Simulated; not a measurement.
# Collinear magnetic orders of CuO (Tenorite)

Does CuO (Tenorite) prefer parallel or opposed moments?

Method: PBE with U = 6 eV on Cu d; plane-wave spin-polarised DFT, collinear, default PAW files, self-consistent single point.

## (1) The structure

Symmetry: C2/c, No. 15, monoclinic system. Conventional cell: a = 4.684 Å, b = 3.423 Å, c = 5.129 Å, α = 90.00°, β = 99.54°, γ = 90.00°. Cu has 4 O at 1.95 to 1.96 Å nearest. O has 4 Cu at 1.95 to 1.96 Å nearest. Farther neighbours and most contacts between anions are not listed.

## (2) Order 1, typed as ferro ++

The first start has every moment pointing the same way.

Input file input.yaml:

```yaml
crystal:
  lattice:
    - [2.34185, -1.7113, 0.0]
    - [2.34185, 1.7113, 0.0]
    - [-0.8500274268, 0.0, 5.0578693947]
  atoms:
    - { symbol: Cu, position: [0.0, 0.5, 0.0], spin: 1.0 }
    - { symbol: Cu, position: [0.5, 0.0, 0.5], spin: 1.0 }
    - { symbol: O, position: [0.5816, 0.4184, 0.25] }
    - { symbol: O, position: [0.4184, 0.5816, 0.75] }
magnetization:
  spin_polarized: true
kpoints:
  mp_grid: { grid: [12, 12, 6] }
hamiltonian:
  xc: pbe
  hubbard: { sites: [{ species: Cu, l: d, u_eff: 6.0 }] }
scf:
  occupations: { method: fermi_dirac, width: 0.05 }
checkpoint:
  write: ground.run
  compress: false
  write_wavefunctions: false
  write_every: 100000
output:
  write_density: true
  write_potential: true
  elf: true
  volumetric_format: npy
```

On the command line:

```sh
$ dft run input.yaml --threads 2 --pin off --max-ram 5120MiB --backend cpu --events-out ev --progress --plain --runs-dir out
```

Numbers of over 12 decimals in the logs are rounded to 6 here.

The program printed:

```text
Cu: projections on atomic orbitals take those of the free atom [Ne] 3s2 3p6 3d10 4s1, of charge +0.00 (hamiltonian.pseudopotentials.projection_atoms); the dataset's partial waves leave at most 2.0e-6 of an orbital's norm unspanned inside its sphere
O: projections on atomic orbitals take those of the free atom [He] 2s2 2p4, of charge +0.00 (hamiltonian.pseudopotentials.projection_atoms); the dataset's partial waves leave at most 1.9e-8 of an orbital's norm unspanned inside its sphere
Engine: dft, aarch64-unknown-linux-gnu
Pseudopotentials: kind: paw
Pseudopotential: Cu, paw, valence charge 19, recommended cutoff 420 eV (normal), Cu.paw
Pseudopotential: O, paw, valence charge 6, recommended cutoff 420 eV (normal), O.paw
Functional definition: PBE
  parameter kappa = 0.804
  parameter beta = 0.066725
  exchange = pbe_x(kappa = kappa, mu = beta*pi^2/3)
  correlation = pbe_c(beta = beta)
Crystal: 4 atoms, lattice volume = 40.540 Å³
Basis set: ecut = 420 eV, 787 PW (Γ)
Bands: 32, of which v1, the nominal top of the filled ones, is band 25 counted from 1 (24 counted from 0)
Symmetry: 4 space group operations
Space group: C2/c (ITA 15), of the structure as read, at distance tolerance 3.4e-5 Å
Magnetic group: BNS 15.85 (UNI 92), of the structure as read, at distance tolerance 3.4e-5 Å
k-points: 242 of 864
Non-local potential: Cu, projectors of the file, l = 0: 3, l = 1: 2, l = 2: 3, l = 3: 1
Non-local potential: O, projectors of the file, l = 0: 2, l = 1: 2, l = 2: 1
PAW form: soft (Blöchl's): semilocal exchange-correlation on the pseudo side does not see the compensation charge
PAW one-centre angular grid: Cu, 590 points (default); XC on 64 Gauss nodes
PAW one-centre angular grid: O, 110 points (default); XC on 64 Gauss nodes
Initial density: superposition of atomic densities (chi_scale 0.1, normalization cell, long waves kept (reshape's long-wave potential 0.00 eV rms))
Starting moments: Σ|m| = 2 μB on 2 of 4 sites
Initial wavefunctions: pseudopotential atomic-orbital guess
Functional: x = pbe(κ = 0.804, μ = 0.219515), c = pbe(β = 0.066725)
SCF iter   1: F=—  HF=-14379.196469 eV  |F-HF|=—  |Δ(HF+E_count)|=         —  Δρ=1.21e-1 (↑6.92e-2 ↓1.21e-1)  dr2=1.75e0  dr2_m=2.99e0  M=0.452 μB ∫|m|=0.494 μB  β_m=0.30  ethr=3.10e-3  ⟨swp⟩=5.6  Hψ=55009  notcnv=0  defer=45
preconditioner: auto → Kerker (q_TF=auto, 2.825 Å⁻¹)  [metal: Δε(μ)=0.010 eV  Ē_g=14.731 eV  σ=0.050 eV  W_gap=0.05  n_scr=20 (ndim 8)  ℏωp=34.0 eV  f_vac=0.000  D(μ)=1.54/eV (n_scr^D=12)]
spin=Collinear: Kerker preconditioning applied to the charge; magnetization (m = ρ↑ − ρ↓) channel mixes plain (no charge-response kernel on spin).
SCF iter   2: F=—  HF=-14379.242363 eV  |F-HF|=—  |Δ(HF+E_count)|=   4.59e-2  Δρ=6.41e-2 (↑6.41e-2 ↓5.88e-2)  dr2=1.31e-1  dr2_m=1.28e0  M=0.553 μB ∫|m|=0.592 μB  β_m=0.30  ethr=3.10e-3  ⟨swp⟩=2.4  Hψ=25088  notcnv=0  defer=800
SCF iter   3: F=—  HF=-14379.492756 eV  |F-HF|=—  |Δ(HF+E_count)|=   2.50e-1  Δρ=4.63e-2 (↑4.63e-2 ↓3.94e-2)  dr2=6.96e-2  dr2_m=6.18e-1  M=0.580 μB ∫|m|=0.615 μB  β_m=0.30  ethr=2.62e-4  ⟨swp⟩=2.0  Hψ=24624  notcnv=0  defer=800
SCF iter   4: F=—  HF=-14379.702082 eV  |F-HF|=—  |Δ(HF+E_count)|=   2.09e-1  Δρ=3.02e-2 (↑3.02e-2 ↓2.47e-2)  dr2=1.90e-2  dr2_m=2.77e-1  M=0.624 μB ∫|m|=0.655 μB  β_m=0.30  ethr=1.39e-4  ⟨swp⟩=2.3  Hψ=30607  notcnv=0  defer=800
SCF iter   5: F=—  HF=-14379.765225 eV  |F-HF|=—  |Δ(HF+E_count)|=   6.31e-2  Δρ=2.21e-2 (↑2.21e-2 ↓1.40e-2)  dr2=2.65e-2  dr2_m=1.20e-1  M=0.667 μB ∫|m|=0.695 μB  β_m=0.30  ethr=3.79e-5  ⟨swp⟩=2.5  Hψ=26107  notcnv=0  defer=801
SCF iter   6: F=—  HF=-14379.795216 eV  |F-HF|=—  |Δ(HF+E_count)|=   3.00e-2  Δρ=1.30e-2 (↑1.30e-2 ↓1.19e-2)  dr2=2.75e-3  dr2_m=5.65e-2  M=0.690 μB ∫|m|=0.717 μB  β_m=0.30  ethr=3.79e-5  ⟨swp⟩=2.2  Hψ=22146  notcnv=0  defer=801
SCF iter   7: F=—  HF=-14379.814405 eV  |F-HF|=—  |Δ(HF+E_count)|=   1.92e-2  Δρ=1.05e-2 (↑6.45e-3 ↓1.05e-2)  dr2=4.49e-3  dr2_m=2.64e-2  M=0.713 μB ∫|m|=0.738 μB  β_m=0.30  ethr=5.49e-6  ⟨swp⟩=2.0  Hψ=26017  notcnv=0  defer=801
SCF iter   8: F=—  HF=-14379.826558 eV  |F-HF|=—  |Δ(HF+E_count)|=   1.22e-2  Δρ=5.00e-3 (↑4.98e-3 ↓5.00e-3)  dr2=4.50e-4  dr2_m=9.09e-3  M=0.763 μB ∫|m|=0.787 μB  β_m=1.00  ethr=5.49e-6  ⟨swp⟩=2.4  Hψ=22982  notcnv=0  defer=801
SCF iter   9: F=—  HF=-14379.836562 eV  |F-HF|=—  |Δ(HF+E_count)|=   1.00e-2  Δρ=4.01e-3 (↑3.35e-3 ↓4.01e-3)  dr2=3.89e-3  dr2_m=4.03e-3  M=0.838 μB ∫|m|=0.865 μB  β_m=1.00  ethr=8.99e-7  ⟨swp⟩=2.0  Hψ=27066  notcnv=0  defer=801
SCF iter  10: F=—  HF=-14379.847870 eV  |F-HF|=—  |Δ(HF+E_count)|=   1.13e-2  Δρ=6.62e-3 (↑3.92e-3 ↓6.62e-3)  dr2=1.79e-2  dr2_m=5.95e-3  M=0.927 μB ∫|m|=0.955 μB  β_m=1.00  ethr=8.99e-7  ⟨swp⟩=2.1  Hψ=26483  notcnv=0  defer=801
[...]
SCF iter  17: F=—  HF=-14380.204810 eV  |F-HF|=—  |Δ(HF+E_count)|=   4.10e-2  Δρ=3.41e-2 (↑2.82e-2 ↓3.41e-2)  dr2=1.22e0  dr2_m=6.29e-3  M=1.995 μB ∫|m|=2.052 μB  β_m=0.30  ethr=8.99e-7  ⟨swp⟩=2.7  Hψ=32578  notcnv=0  defer=823
Mixer restart at iter 17: flushing history
spin-set hold released at iteration 17 (site moments' squared step at or under half its running peak, from the soft ceiling on): the magnetisation degrees of freedom join the quasi-Newton model from the next iteration; the mixer history was flushed
SCF iter  18: F=—  HF=-14380.086385 eV  |F-HF|=—  |Δ(HF+E_count)|=   1.18e-1  Δρ=1.32e-2 (↑1.32e-2 ↓9.51e-3)  dr2=1.86e-1  dr2_m=2.02e-3  M=1.983 μB ∫|m|=2.037 μB  β_m=0.39  ethr=8.99e-7  ⟨swp⟩=4.0  Hψ=45502  notcnv=0  defer=844
SCF iter  19: F=—  HF=-14380.084716 eV  |F-HF|=—  |Δ(HF+E_count)|=   1.67e-3  Δρ=7.55e-3 (↑7.29e-3 ↓7.55e-3)  dr2=7.58e-2  dr2_m=6.47e-4  M=1.992 μB ∫|m|=2.052 μB  β_m=0.48  ethr=8.99e-7  ⟨swp⟩=3.1  Hψ=36428  notcnv=0  defer=860
SCF iter  20: F=—  HF=-14380.074317 eV  |F-HF|=—  |Δ(HF+E_count)|=   1.04e-2  Δρ=2.58e-3 (↑2.26e-3 ↓2.58e-3)  dr2=4.83e-3  dr2_m=1.59e-4  M=1.994 μB ∫|m|=2.060 μB  β_m=0.62  ethr=8.99e-7  ⟨swp⟩=3.0  Hψ=35723  notcnv=0  defer=860
SCF iter  21: F=—  HF=-14380.074827 eV  |F-HF|=—  |Δ(HF+E_count)|=   5.10e-4  Δρ=1.81e-3 (↑9.55e-4 ↓1.81e-3)  dr2=1.01e-3  dr2_m=1.65e-4  M=1.993 μB ∫|m|=2.061 μB  β_m=0.81  ethr=8.99e-7  ⟨swp⟩=2.0  Hψ=31968  notcnv=0  defer=856
SCF iter  22: F=—  HF=-14380.075919 eV  |F-HF|=—  |Δ(HF+E_count)|=   1.09e-3  Δρ=1.02e-3 (↑2.60e-4 ↓1.02e-3)  dr2=2.82e-4  dr2_m=1.00e-4  M=1.990 μB ∫|m|=2.059 μB  β_m=0.91  ethr=8.99e-7  ⟨swp⟩=2.0  Hψ=27203  notcnv=0  defer=856
SCF iter  23: F=—  HF=-14380.075902 eV  |F-HF|=—  |Δ(HF+E_count)|=   1.70e-5  Δρ=8.15e-5 (↑6.36e-5 ↓8.15e-5)  dr2=3.84e-6  dr2_m=1.08e-6  M=1.991 μB ∫|m|=2.060 μB  β_m=0.95  ethr=5.65e-7  ⟨swp⟩=2.0  Hψ=21637  notcnv=0  defer=856
SCF iter  24: F=—  HF=-14380.075904 eV  |F-HF|=—  |Δ(HF+E_count)|=   2.22e-6  Δρ=2.60e-5 (↑1.60e-5 ↓2.60e-5)  dr2=3.74e-7  dr2_m=5.63e-8  M=1.991 μB ∫|m|=2.060 μB  β_m=0.98  ethr=7.68e-9  ⟨swp⟩=2.0  Hψ=22793  notcnv=0  defer=856
SCF iter  25: F=-14380.075905 eV  HF=-14380.075905 eV  |F-HF|=4.15e-8  |Δ(HF+E_count)|=   5.21e-7  Δρ=7.92e-6 (↑4.82e-6 ↓7.92e-6)  dr2=2.01e-8  dr2_m=6.87e-9  M=1.991 μB ∫|m|=2.060 μB  ethr=2.00e-10  ⟨swp⟩=5.6  Hψ=49901  notcnv=0
SCF 1 converged in 25 iterations: F = -14380.075905 eV  dr2 = 2.01e-8
  greatest PAW one-centre occupation: 1.000 electrons in one spin orbital (limit 2), on the Cu atom at site 1 (counted from 0), in its partial waves of l = 0
SCF converged after 25 iterations
Magnetization: 1.9908 μB (25.9954 up, 24.0046 down)
Absolute magnetization: 2.0352 μB (∫|ρ↑−ρ↓|, with the PAW one-centre terms)
Spin contamination: 0.0031 ħ² per cell (⟨S²⟩ above its minimum at these occupations)
Per-site moments (μB) at R_I (Å): [(0.645927, 0.804694), (0.645927, 0.804694), (0.317084, 0.804694), (0.317084, 0.804694)]
Free energy (F): -14380.075905 eV
Harris-Foulkes:  -14380.075905 eV  (|F-HF|=4.15e-8)
Internal energy: -14380.074523 eV  (E = F + TS)
E sigma→0 (E₀):  -14380.075214 eV
Entropy (-TS):   -0.001381 eV (-0.345 meV/atom)
Fermi energy:    11.871120 eV
--- Per-component energies (eV) ---
  E_band       = -913.285062
  E_kinetic    = 943.257989
  E_local      = -9651.468437  (includes V_loc(G=0)·N_el)
  E_nonlocal   = 875.402538
  E_hartree    = 4175.961673
  E_xc         = -324.019355
  E_vxc        = -415.963309  (∫ρ·V_xc dr)
  E_hubbard    = 1.788273  (on-site DFT+U / exact-exchange correction)
  E_vhub       = -52.517271  (the Hubbard potential's part of the band-sum identity)
  E_paw        = -3636.674942  (= ΣΔE_a)
  E_vpaw       = -963.917222  (= ΣTr[D̂ρ^β])
  E_aug_tail   = 0.005670  (compensation charges beyond the density's cutoff)
  E_ewald      = -6764.327933
  E_smearing   = -0.001381  (= −TS)
  E_closure    = -0.000000  (closes the sum)
  Σ components = -14380.075905   (vs F -14380.075905, Δ=0.00e0)
--- Band table (eV; the first three rows and the last of 484) ---
  k-point 0 ↑: bands = [... 21 lower, 9.1658, 9.1815, 9.5811, 11.2072, 11.7746, 13.5541, 18.2352, 20.2592, ... 3 higher]
  k-point 1 ↑: bands = [... 21 lower, 9.1739, 9.2847, 9.3380, 11.1646, 11.6666, 13.9916, 17.7609, 20.9086, ... 3 higher]
  k-point 2 ↑: bands = [... 21 lower, 8.4706, 9.5563, 9.6453, 11.0606, 11.3904, 14.9247, 16.9006, 22.2471, ... 3 higher]
  k-point 241 ↓: bands = [... 21 lower, 8.7635, 9.8686, 9.8686, 12.8141, 12.8141, 17.4423, 17.4423, 21.4316, ... 3 higher]
Occupation matrices written to <dir>
```

Run time: 34 s. Hardware: 2 threads of Arm Neoverse V2, shared host; peak memory 0.75 GiB; 66 s of CPU time.

In the SCF lines HF is the Harris–Foulkes energy and dr2 the Hartree energy of the density residual, in eV; the loop may stop once dr2 is under the threshold and the program's other checks hold. Hψ counts applications of the Hamiltonian.

Site moment by atom:

```
atom  site moment (μB)
 Cu1             0.646
 Cu2             0.646
  O3             0.317
  O4             0.317
```

The run ends ferromagnetic, with moments up to 0.646 μB.

Spin density in the ac plane of the conventional cell at fractional y = 0.250, with atoms of Cu within 0.2 Å of it.

Values in e/Å³, 15 rows by 14 columns, each cell a mean:
```
0.0 0.0 0.5 1.5 1.0 0.2 0.0 0.0 0.0 0.0 0.0 0.0 0.0 0.0
0.0 0.0 0.1 0.2 0.2 0.1 0.0 0.0 0.0 0.0 0.0 0.0 0.0 0.0
0.0 0.0 0.0 0.0 0.0 0.0 0.0 0.1 0.0 0.0 0.0 0.0 0.0 0.0
0.0 0.0 0.0 0.0 0.0 0.0 0.1 0.1 0.1 0.0 0.0 0.0 0.0 0.0
0.0 0.0 0.0 0.0 0.0 0.0 0.1 0.1 0.0 0.0 0.0 0.0 0.0 0.0
0.0 0.0 0.0 0.0 0.0 0.0 0.0 0.0 0.0 0.1 0.2 0.1 0.1 0.0
0.0 0.0 0.0 0.0 0.0 0.0 0.0 0.0 0.1 0.5 1.4 1.0 0.1 0.0
0.0 0.0 0.0 0.0 0.0 0.0 0.0 0.0 0.0 0.5 2.2 1.4 0.2 0.0
0.0 0.0 0.0 0.0 0.0 0.0 0.0 0.0 0.0 0.3 0.6 0.5 0.1 0.0
0.0 0.0 0.0 0.0 0.0 0.0 0.0 0.0 0.0 0.0 0.0 0.1 0.0 0.0
0.1 0.1 0.0 0.0 0.0 0.0 0.0 0.0 0.0 0.0 0.0 0.0 0.0 0.1
0.1 0.0 0.0 0.0 0.0 0.0 0.0 0.0 0.0 0.0 0.0 0.0 0.0 0.1
0.0 0.0 0.0 0.0 0.0 0.0 0.0 0.0 0.0 0.0 0.0 0.0 0.0 0.0
0.0 0.0 0.3 0.6 0.5 0.1 0.0 0.0 0.0 0.0 0.0 0.0 0.0 0.0
0.0 0.0 0.6 2.1 1.4 0.1 0.0 0.0 0.0 0.0 0.0 0.0 0.0 0.0
```
Columns run along a (4.7 Å), rows up along c (5.1 Å), edges of the conventional cell, whose origin can differ from the input's. Atoms in or near the plane, at fractional coordinates: Cu at (0.25, 0.00), Cu at (0.75, 0.50).

Valence density in the ac plane of the conventional cell at fractional y = 0.250, with atoms of Cu within 0.2 Å of it. It is the smooth field of the valence electrons, not physical close to the nuclei.

Ten steps, logarithmic in the rise over the least value, from '_' (0 e/Å³) to '@' (51 e/Å³), each cell a mean:
```
__::**@@##--..______________
__..--++--........__________
____........::::::__________
__________..----::..________
__________..::::........____
____________......::====::__
________________::++%%%%==..
________________--##@@%%==..
________________::++##++::..
::..____________..::--::....
--::..__________________..::
--::..__________________..::
::....::::..____________....
....==****--..______________
__::##@@@@++..______________
```
Columns run along a (4.7 Å), rows up along c (5.1 Å), edges of the conventional cell, whose origin can differ from the input's. Atoms in or near the plane, at fractional coordinates: Cu at (0.25, 0.00), Cu at (0.75, 0.50).

ELF in the ac plane of the conventional cell at fractional y = 0.250, with atoms of Cu within 0.2 Å of it. It is the smooth field of the valence electrons, not physical close to the nuclei.

Ten even steps from '0' (0.04) to '9' (0.82), each cell a mean:
```
12485212210000
11232146630000
21111589851001
31003799951012
21003799721111
10001566312211
00000121137631
10000001259731
44200001135312
87410011112137
99510122100269
98410122100379
85111111000268
31244210000134
11598310000001
```
Columns run along a (4.7 Å), rows up along c (5.1 Å), edges of the conventional cell, whose origin can differ from the input's. Atoms in or near the plane, at fractional coordinates: Cu at (0.25, 0.00), Cu at (0.75, 0.50).

## (3) Order 2, typed as antiferro +−

Now an order with opposed moments, at the same cutoff and smearing.

To compare like with like, the orbital state of the lowest run so far is carried over.

Input file input.yaml:

```yaml
crystal:
  lattice:
    - [2.34185, -1.7113, 0.0]
    - [2.34185, 1.7113, 0.0]
    - [-0.8500274268, 0.0, 5.0578693947]
  atoms:
    - { symbol: Cu, position: [0.0, 0.5, 0.0], spin: 1.0 }
    - { symbol: Cu, position: [0.5, 0.0, 0.5], spin: -1.0 }
    - { symbol: O, position: [0.5816, 0.4184, 0.25] }
    - { symbol: O, position: [0.4184, 0.5816, 0.75] }
magnetization:
  spin_polarized: true
kpoints:
  mp_grid: { grid: [12, 12, 6] }
hamiltonian:
  xc: pbe
  hubbard:
    occupation_matrices:
      a0_more:
        matrix:
          - [0.9968, -0.0009, -0.0012, -0.0009, 0.0033]
          - [-0.0009, 0.9944, 0.0013, -0.0016, 0.0021]
          - [-0.0012, 0.0013, 0.9951, -0.0002, 0.0037]
          - [-0.0009, -0.0016, -0.0002, 0.9971, 0.0024]
          - [0.0033, 0.0021, 0.0037, 0.0024, 0.9882]
      a0_less:
        matrix:
          - [0.9951, 0.0036, -0.005, 0.0005, 0.0047]
          - [0.0036, 0.6351, 0.2558, -0.1196, -0.0485]
          - [-0.005, 0.2558, 0.8125, 0.0834, 0.0407]
          - [0.0005, -0.1196, 0.0834, 0.9558, -0.0141]
          - [0.0047, -0.0485, 0.0407, -0.0141, 0.9777]
      a1_more:
        matrix:
          - [0.9968, -0.0009, 0.0012, -0.0009, -0.0033]
          - [-0.0009, 0.9944, -0.0013, -0.0016, -0.0021]
          - [0.0012, -0.0013, 0.9951, 0.0002, 0.0037]
          - [-0.0009, -0.0016, 0.0002, 0.9971, -0.0024]
          - [-0.0033, -0.0021, 0.0037, -0.0024, 0.9882]
      a1_less:
        matrix:
          - [0.9951, 0.0036, 0.005, 0.0005, -0.0047]
          - [0.0036, 0.6351, -0.2558, -0.1196, 0.0485]
          - [0.005, -0.2558, 0.8125, -0.0834, 0.0407]
          - [0.0005, -0.1196, -0.0834, 0.9558, 0.0141]
          - [-0.0047, 0.0485, 0.0407, 0.0141, 0.9777]
    sites:
      - { site: 0, l: d, u_eff: 6.0, starting_ns: [{ spin: up, occupation_matrix: a0_more }, { spin: down, occupation_matrix: a0_less }] }
      - { site: 1, l: d, u_eff: 6.0, starting_ns: [{ spin: up, occupation_matrix: a1_less }, { spin: down, occupation_matrix: a1_more }] }
scf:
  occupations: { method: fermi_dirac, width: 0.05 }
  lower_state_search: "off"
checkpoint:
  write: ground.run
  compress: false
  write_wavefunctions: false
  write_every: 100000
```

The program printed:

```text
[...]
Crystal: 4 atoms, lattice volume = 40.540 Å³
Basis set: ecut = 420 eV, 787 PW (Γ)
Bands: 32, of which v1, the nominal top of the filled ones, is band 25 counted from 1 (24 counted from 0)
Symmetry: 2 space group operations
[...]
k-points: 436 of 864
[...]
Starting moments: Σ|m| = 2 μB on 2 of 4 sites
Starting magnetic order: altermagnet, d-wave, bulk spin-momentum locking; spin-degenerate plane through Γ normal to [1 -1 0] of the run's lattice
[...]
iter 1 solved again at ethr=7.26e-4 eV; its pass at ethr=3.10e-3 eV (dr2=3.63e-1 eV) is discarded
SCF iter   1: F=—  HF=-14379.556842 eV  |F-HF|=—  |Δ(HF+E_count)|=         —  Δρ=5.26e-2 (↑5.26e-2 ↓5.26e-2)  dr2=3.61e-1  dr2_m=6.72e-1  M=0.000 μB ∫|m|=1.465 μB  β_m=0.30  ethr=7.26e-4  ⟨swp⟩=1.7  Hψ=133769  notcnv=0
[...]
spin=Collinear: Resta preconditioning applied to the charge; magnetization (m = ρ↑ − ρ↓) channel mixes plain (no charge-response kernel on spin).
SCF iter   2: F=—  HF=-14379.860026 eV  |F-HF|=—  |Δ(HF+E_count)|=   3.03e-1  Δρ=3.77e-2 (↑3.77e-2 ↓3.77e-2)  dr2=2.46e-1  dr2_m=3.18e-1  M=-0.000 μB ∫|m|=1.500 μB  β_m=0.30  ethr=7.23e-4  ⟨swp⟩=2.0  Hψ=33514  notcnv=0
[...]
SCF iter  10: F=—  HF=-14380.203910 eV  |F-HF|=—  |Δ(HF+E_count)|=   1.11e-3  Δρ=3.60e-4 (↑3.60e-4 ↓3.60e-4)  dr2=2.77e-5  dr2_m=3.66e-5  M=0.000 μB ∫|m|=1.532 μB  β_m=0.30  ethr=1.30e-7  ⟨swp⟩=2.0  Hψ=48518  notcnv=0  defer=1438
[...]
spin-set hold released at iteration 10 (site moments contracting): the magnetisation degrees of freedom join the quasi-Newton model from the next iteration; the mixer history was flushed
SCF iter  11: F=—  HF=-14380.204482 eV  |F-HF|=—  |Δ(HF+E_count)|=   5.72e-4  Δρ=3.01e-4 (↑3.01e-4 ↓3.01e-4)  dr2=2.06e-5  dr2_m=2.52e-5  M=0.000 μB ∫|m|=1.532 μB  β_m=0.65  ethr=5.53e-8  ⟨swp⟩=2.1  Hψ=47124  notcnv=0  defer=1438
[...]
SCF iter  16: F=-14380.205133 eV  HF=-14380.205133 eV  |F-HF|=2.69e-8  |Δ(HF+E_count)|=   1.22e-7  Δρ=5.54e-6 (↑5.54e-6 ↓5.53e-6)  dr2=1.22e-8  dr2_m=3.65e-9  M=-0.000 μB ∫|m|=1.529 μB  ethr=2.00e-10  ⟨swp⟩=1.2  Hψ=79336  notcnv=0
SCF 1 converged in 16 iterations: F = -14380.205133 eV  dr2 = 1.22e-8
[...]
SCF converged after 16 iterations
Magnetization: -0.0000 μB (25.0000 up, 25.0000 down)
Absolute magnetization: 1.5119 μB (∫|ρ↑−ρ↓|, with the PAW one-centre terms)
[...]
Per-site moments (μB) at R_I (Å): [(0.576181, 0.804694), (-0.576181, 0.804694), (2.535898894240133e-8, 0.804694), (2.535898895776418e-8, 0.804694)]
Free energy (F): -14380.205133 eV
[...]
Internal energy: -14380.205109 eV  (E = F + TS)
E sigma→0 (E₀):  -14380.205121 eV
Entropy (-TS):   -0.000025 eV (-0.006 meV/atom)
Fermi energy:    11.887360 eV
[...]
--- Specified on-site occupations, and those of the state reported ---
  electrons in the specified blocks: 18.6956 specified, 18.7461 found
  site 0 (l=d) ↓: largest change of an orbital's occupation 0.0371; electrons 4.3762 specified, 4.4148 found; spectral distance 0.0311
  site 1 (l=d) ↑: largest change of an orbital's occupation 0.0371; electrons 4.3762 specified, 4.4148 found; spectral distance 0.0311
[...]
Occupation matrices written to <dir>
```

Elapsed: 39 s, on 2 threads; peak memory 1.1 GiB; 76 s of CPU time.

Site moment by atom:

```
atom  site moment (μB)
 Cu1             0.576
 Cu2            -0.576
  O3             0.000
  O4             0.000
```

The run ends antiferromagnetic, with moments up to 0.576 μB, 32.3 meV an atom below the first run in free energy.

[end of part 1 of 3]

[Logs and program files are shortened in this print: banners, set-up blocks, solver, clock and traceback lines can be left out without a mark of their own.]

[Logs are printed without paths, hosts, clocks, repeated set-up lines and the standing remarks that a program may print on its own settings, such as how far it seeks lower states.]

[Hosts, paths, dates, database ids (printed as entryN), source tags and the programs' standing remarks are cut or masked in the printed files.]

[Where a cell is said to come from a database of computed structures, the database is the Materials Project.]
